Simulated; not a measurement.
## Moving the knobs of a GW run on SnS2 (P-3m1)

Aim: change settings of a G0W0 run on SnS2 (P-3m1) and see what moves.

Calculated with an electronic-structure code; G0W0 on PBE, plane waves, PAW.

### Step 1. The starting structure

The structure is trigonal, space group P-3m1 (No. 164). The conventional cell has a = 3.646 Å, b = 3.646 Å, c = 5.893 Å, α = 90.00°, β = 90.00°, γ = 120.00°. Nearest to Sn lie 6 S at 2.58 Å. S has 3 Sn at 2.58 Å nearest. Farther neighbours and most contacts between anions are not listed.

Geometry: measured lattice cell, ions relaxed with PBE; the structure entry is the Materials Project's. The runs that relaxed it are not among those shown. The default PAW set here is soft_2. Its files were made with PBE.

### Step 2. The base run: 6×6×4 mesh, 71 empty bands, screening to 60 eV

G0W0 replaces the xc potential by the self-energy, built once from these orbitals. Only a window of levels is corrected, while the sums run over the empty bands that the input names.

The input, input.yaml:

```yaml
crystal:
  lattice:
    - [3.6456, 0.0, 0.0]
    - [-1.8228, 3.157182, 0.0]
    - [0.0, 0.0, 5.8934]
  atoms:
    - { symbol: Sn, position: [0.0, 0.0, 0.0] }
    - { symbol: S, position: [0.3333333333, 0.6666666667, 0.252241485] }
    - { symbol: S, position: [0.6666666667, 0.3333333333, 0.747758515] }
kpoints:
  mp_grid: { grid: [6, 6, 4] }
hamiltonian:
  xc: pbe
scf:
  occupations: { method: fixed }
gw:
  n_empty_bands: 71
  ecut_chi: 60
  qp_bands: [v2, c2]
  qp_kpoints: band_edges
  screening: { model: contour_deformation }
```

Launch:

```bash
dft run input.yaml --threads 3 --pin off --max-ram 92160MiB --backend cuda --events-out ev --progress --plain --runs-dir out --devices 1 --max-vram 13GiB
```

Numbers of over 12 decimals in the logs are rounded to 6 here.

Log:

```text
GPUs: using 1 of 1 available (devices: 1).
Engine: dft, x86_64-unknown-linux-gnu
Pseudopotentials: kind: paw
Pseudopotential: Sn, paw, valence charge 14, recommended cutoff 420 eV (normal), Sn.paw
Pseudopotential: S, paw, valence charge 6, recommended cutoff 420 eV (normal), S.paw
Functional definition: PBE
  parameter kappa = 0.804
  parameter beta = 0.066725
  exchange = pbe_x(kappa = kappa, mu = beta*pi^2/3)
  correlation = pbe_c(beta = beta)
device memory: the entry about to start is reckoned to put 0.6 GiB on a device that reports 32.0 GiB free (of which the cap on the GPU budget leaves the run 13.0 GiB)
GPU FFT provider: cuFFT
GPU libraries: cuBLAS 13.8.2, cuFFT 12.4.0, cuSOLVER 12.3.4
Crystal: 3 atoms, lattice volume = 67.832 Å³
Basis set: ecut = 420 eV, 1315 PW (Γ)
Bands: 17, of which v1, the nominal top of the filled ones, is band 13 counted from 1 (12 counted from 0)
Symmetry: 12 space group operations
Space group: P-3m1 (ITA 164), of the structure as read, at distance tolerance 4.1e-5 Å
k-points: 24 of 144
Non-local potential: Sn, projectors of the file, l = 0: 2, l = 1: 2, l = 2: 2, l = 3: 2
Non-local potential: S, projectors of the file, l = 0: 2, l = 1: 2, l = 2: 2
PAW form: soft (Blöchl's): semilocal exchange-correlation on the pseudo side does not see the compensation charge
PAW one-centre angular grid: Sn, 590 points (default); XC on 64 Gauss nodes
PAW one-centre angular grid: S, 110 points (default); XC on 64 Gauss nodes
Initial density: superposition of atomic densities (neutral atoms: chi_scale 0, normalization atom), corrected by the library's trained network
Initial wavefunctions: pseudopotential atomic-orbital guess
GPU buffer pool allocated for 25000 grid points (all kernels)
GPU transforms: local potential and band sums: pruned to the plane-wave sphere, on 25×25×40
Functional: x = pbe(κ = 0.804, μ = 0.219515), c = pbe(β = 0.066725)
SCF iter   1: F=—  HF=-7829.408955 eV  |F-HF|=—  |Δ(HF+E_count)|=         —  Δρ=1.10e-3  dr2=6.12e-4  ethr=1.77e-3  ⟨swp⟩=5.0  Hψ=1925  notcnv=0  defer=43
preconditioner: auto → Resta (q_TF=auto, 2.325 Å⁻¹)  ε∞=3.0  [insulator: Δε(μ)=1.452 eV  Ē_g=16.057 eV  n_scr=22 (ndim 8)  ℏωp=23.0 eV  f_vac=0.022  ε∞_Penn≈3.0]
SCF iter   2: F=—  HF=-7829.408460 eV  |F-HF|=—  |Δ(HF+E_count)|=   4.95e-4  Δρ=5.92e-4  dr2=2.39e-4  ethr=2.35e-6  ⟨swp⟩=2.0  Hψ=963  notcnv=0  defer=45
SCF iter   3: F=—  HF=-7829.408638 eV  |F-HF|=—  |Δ(HF+E_count)|=   1.79e-4  Δρ=3.74e-4  dr2=6.76e-5  ethr=9.21e-7  ⟨swp⟩=2.0  Hψ=771  notcnv=0  defer=45
SCF iter   4: F=—  HF=-7829.408602 eV  |F-HF|=—  |Δ(HF+E_count)|=   3.63e-5  Δρ=1.52e-4  dr2=1.18e-5  ethr=2.60e-7  ⟨swp⟩=2.0  Hψ=537  notcnv=0  defer=43
[...]
Fermi energy:    6.525450 eV
--- Per-component energies (eV) ---
  E_band       = -118.124341
  E_kinetic    = 400.960484
  E_local      = -1575.140173  (includes V_loc(G=0)·N_el)
  E_nonlocal   = 27.063893
  E_hartree    = 836.497943
  E_xc         = -574.902240
  E_vxc        = -269.018246  (∫ρ·V_xc dr)
  E_paw        = -5343.277176  (= ΣΔE_a)
  E_vpaw       = -374.987348  (= ΣTr[D̂ρ^β])
  E_aug_tail   = 0.000003  (compensation charges beyond the density's cutoff)
  E_ewald      = -1600.611332
  E_smearing   = -0.000000  (= −TS)
  E_closure    = 0.000000  (closes the sum)
  Σ components = -7829.408598   (vs F -7829.408598, Δ=0.00e0)
--- Band table (eV; the first three rows and the last of 24) ---
  k-point 0: bands = [... 9 lower, 5.9462, 6.2068, 6.2068, 6.5255, 8.4561, 10.2356, 11.9968, 11.9968]
  k-point 1: bands = [... 9 lower, 5.8910, 5.8910, 6.2874, 6.2874, 9.1697, 10.2753, 11.8610, 11.8610]
  k-point 2: bands = [... 9 lower, 5.8525, 5.8525, 6.3517, 6.3517, 9.6553, 10.3035, 11.7337, 11.7337]
  k-point 23: bands = [... 9 lower, 2.4951, 2.9754, 6.1881, 6.1881, 9.5320, 11.8056, 11.8056, 13.5508]
--- G₀W₀: contour deformation, 6 samples at zero and on the imaginary axis and 2 off it, 144 q-points, 71 empty bands' worth ---
  eigenvalues of the whole cell's RPA ε∞ on this k-mesh (on a slab, of 1 + 4πα/V) = 6.0926, 8.7482, 8.7482; static W/v taken at q = 0 is 0.124973
  gw.qp_kpoints: band_edges: 21 of 24 stored k-points solved, in 1 pass; an edge of the gap read off the rows below is read off those points alone
    valence top: of the k-points left out ik 16 came nearest to being solved in a further pass, in band 13 (counted from 1, as in the quasiparticle table): it holds the edge there only if its correction is more favourable than any solved in that band by at least 0.682 eV; those differ by 0.175 eV
    conduction bottom: of the k-points left out ik 17 came nearest to being solved in a further pass, in band 14 (counted from 1, as in the quasiparticle table): it holds the edge there only if its correction is more favourable than any solved in that band by at least 0.717 eV; those differ by 0.219 eV
    ik  band        ε_KS         Σx   Σc(E_QP)       V_xc       Z   E_QP_lin       E_QP  E_QP is
     0    12      6.2068   -18.2906     2.3018   -15.8787  0.7397     6.0965     6.0967  root
     0    13      6.5255   -18.4368     2.5172   -15.7734  0.7410     6.3789     6.3793  root
     0    14      8.4561   -11.7453    -3.1335   -15.5567  0.7854     9.1394     9.1340  root
     0    15     10.2356    -7.8060    -3.8583   -12.1892  0.7929    10.7649    10.7604  root
     1    12      6.2874   -18.3270     2.2630   -15.9604  0.7418     6.1835     6.1837  root
     1    13      6.2874   -18.3270     2.2630   -15.9604  0.7418     6.1835     6.1837  root
     1    14      9.1697   -12.2239    -3.1919   -16.1490  0.7741     9.9116     9.9029  root
     1    15     10.2753    -7.9555    -3.8707   -12.3630  0.7919    10.8170    10.8122  root
[...]
23    12      6.1881   -18.2315     2.4889   -15.5682  0.7373     6.0131     6.0137  root
    23    13      6.1881   -18.2315     2.4889   -15.5682  0.7373     6.0131     6.0137  root
    23    14      9.5320   -11.8486    -3.6133   -16.2970  0.7468    10.3905    10.3671  root
    23    15     11.8056    -7.6780    -4.0951   -12.3767  0.7892    12.4117    12.4092  root
[key lines of the parts left out:]
SCF converged after 7 iterations
Free energy (F): -7829.408598 eV
```

It took 21 s on 1 × NVIDIA H100 80GB HBM3 (shared by 6 runs) with 3 threads of AMD EPYC 7R13 (Zen 3), shared host; peak memory 1.1 GiB; 26 s of CPU time.

This step gave:

| Item | Value |
| --- | --- |
| bands summed | 84 |
| RPA ε∞ on this mesh (eigenvalues) | 6.093, 8.748, 8.748 |
| plane waves in the screening matrix | 67 |
| q-points in the mesh | 144 |
| G0W0 gap on the mesh | 2.215 eV |
| k of the valence top | 0, 0, 0 |
| k of the conduction bottom | 0, -0.5, 0.25 |
| starting gap on the mesh | 1.453 eV |
| Z at the valence top | 0.7410 |
| Z at the conduction bottom | 0.7771 |
| least direct G0W0 gap on the computed points | 2.662 eV |

The gap on the mesh goes from 1.45 eV to 2.21 eV, a correction of +0.76 eV. Between the two edge states, bare exchange in place of the xc potential would open the gap by 6.28 eV, and correlation takes back 5.52 eV.

### Step 3. Variant: static remainder

This step: G0W0 on PBE, plane waves, norm-conserving pseudopotentials.

input.yaml, the sections that differ from step 2:

```yaml
kpoints:
  mp_grid: { grid: [6, 6, 2] }
hamiltonian:
  xc: pbe
  pseudopotentials: { kind: nc }
gw:
  n_empty_bands: 71
  ecut_chi: 100
  qp_bands: [v2, c2]
  qp_kpoints: band_edges
  screening: { model: contour_deformation }
  static_remainder: true
# crystal, scf: as in step 2
```

Log:

```text
Warning: gw takes pair_densities: pseudo, which can misplace gaps by tens of per cent, since gw.static_remainder lacks the terms of the atoms
GPUs: using 1 of 1 available (devices: 1).
[...]
GPU FFT provider: cuFFT
GPU libraries: cuBLAS 13.8.2, cuFFT 12.4.0, cuSOLVER 12.3.4
Crystal: 3 atoms, lattice volume = 67.832 Å³
Basis set: ecut = 979.609905 eV, 4711 PW (Γ)
Bands: 17, of which v1, the nominal top of the filled ones, is band 13 counted from 1 (12 counted from 0)
[... 1 set-up line as in the run before ...]
[...]
k-points: 14 of 72
[...]
GPU buffer pool allocated for 102400 grid points (all kernels)
[...]
SCF iter   1: F=—  HF=-2808.084981 eV  |F-HF|=—  |Δ(HF+E_count)|=         —  Δρ=3.32e-2  dr2=8.52e-1  ethr=3.10e-3  ⟨swp⟩=7.7  Hψ=1457  notcnv=0  defer=25
[...]
SCF iter   8: F=-2807.880094 eV  HF=-2807.880094 eV  |F-HF|=4.35e-8  |Δ(HF+E_count)|=   3.45e-7  Δρ=1.05e-5  dr2=9.40e-8  ethr=3.85e-10  ⟨swp⟩=16.4  Hψ=2385  notcnv=0
SCF 1 converged in 8 iterations: F = -2807.880094 eV  dr2 = 9.40e-8
[...]
NSCF: frozen V_eff on 14 k-points, pencils in batches of 32, up to order 68
[...]
NSCF: frozen V_eff on 14 k-points
G₀W₀ screening: q 1/14
[... further progress lines ...]
SCF converged after 8 iterations
Free energy (F): -2807.880094 eV
[...]
Internal energy: -2807.880094 eV  (E = F + TS)
E sigma→0 (E₀):  -2807.880094 eV
Fermi energy:    6.612832 eV
[...]
--- Band table (eV; the first three rows and the last of 14) ---
  k-point 0: bands = [... 9 lower, 6.0366, 6.2960, 6.2960, 6.6128, 8.5483, 10.3307, 12.0933, 12.0933]
  k-point 1: bands = [... 9 lower, 5.9428, 5.9428, 6.4408, 6.4408, 9.7474, 10.3979, 11.8306, 11.8306]
  k-point 2: bands = [... 9 lower, 5.2591, 5.2805, 6.5260, 6.5811, 9.4920, 11.1248, 12.1193, 12.5481]
  k-point 13: bands = [... 9 lower, 2.5870, 3.0686, 6.2768, 6.2768, 9.6204, 11.9008, 11.9008, 13.6457]
[...]
static-remainder magnitude (band-truncation diagnostic): 0.9002 eV
[...]
0    12      6.2960   -15.9276     1.8767   -13.4698  0.7337     5.7071     5.7149  root
     0    13      6.6128   -16.3599     2.2190   -13.4416  0.7319     5.9024     5.9136  root
     0    14      8.5483    -8.5626    -3.6398   -12.4976  0.7800     8.8444     8.8435  root
     0    15     10.3307    -6.0931    -4.2240   -10.6582  0.7925    10.6740    10.6718  root
     1    12      6.4408   -15.9579     1.7964   -13.5815  0.7368     5.8538     5.8609  root
     1    13      6.4408   -15.9579     1.7964   -13.5815  0.7368     5.8538     5.8609  root
     1    14      9.7474    -9.0105    -3.9554   -13.3024  0.7604    10.0854    10.0839  root
     1    15     10.3979    -6.1739    -4.2674   -10.8141  0.7904    10.7728    10.7707  root
[...]
13    12      6.2768   -16.0629     2.1433   -13.2623  0.7299     5.6089     5.6196  root
    13    13      6.2768   -16.0629     2.1433   -13.2623  0.7299     5.6089     5.6196  root
    13    14      9.6204    -8.9018    -4.0958   -13.3409  0.7411     9.9679     9.9637  root
    13    15     11.9008    -5.9617    -4.5535   -10.8354  0.7770    12.2216    12.2209  root
```

Run time: 12 s. Hardware: 1 × NVIDIA H100 80GB HBM3 (shared by 6 runs) with 3 threads; peak memory 1.1 GiB; 11 s of CPU time.

Against the base:

| setting | base | variant |
| --- | --- | --- |
| files | default PAW | norm-conserving |
| mesh | 6×6×4 | 6×6×2 |
| screening cutoff (eV) | 60 | 100 |
| static remainder | - | true |

| quantity | variant | base |
| --- | --- | --- |
| starting gap on the mesh | 1.470 | 1.453 |
| G0W0 gap on the mesh | 2.452 | 2.215 |
| least direct G0W0 gap on the computed points | 2.891 | 2.662 |
| Z at the valence top | 0.732 | 0.741 |
| Z at the conduction bottom | 0.769 | 0.777 |

### Step 4. Results

```
base             : 2.21 eV, 21 s
static remainder : 2.45 eV, 12 s
```

What this shows: Static remainder: the gap moves by +0.24 eV (the plane-wave cutoff goes from 420 to 979.61 eV); such settings are too crude to quote. The variant differs from the base in files, mesh, screening cutoff and static remainder together, so the change can't be laid to one of them. This option needs pseudo pair densities, which the log warns can misplace gaps. All runs here use a coarse mesh and modest cutoffs; they test settings and are not final values. The many-body steps are scalar-relativistic: spin-orbit coupling is not in them.

[Paths, hosts, dates, memory and timing lines, banners, echoed tables and standing remarks are left out of the program output.]

[Logs are printed without paths, hosts, clocks, repeated set-up lines and the standing remarks that a program may print on its own settings, such as how far it seeks lower states.]

[Runs of the session that timed out or met a known fault of the program may be left out.]

[Cells called generated may have been cut or substituted from an entry of the Crystallography Open Database or the Materials Project.]

[Hosts, paths, dates, database ids (printed as entryN), source tags and the programs' standing remarks are cut or masked in the printed files.]
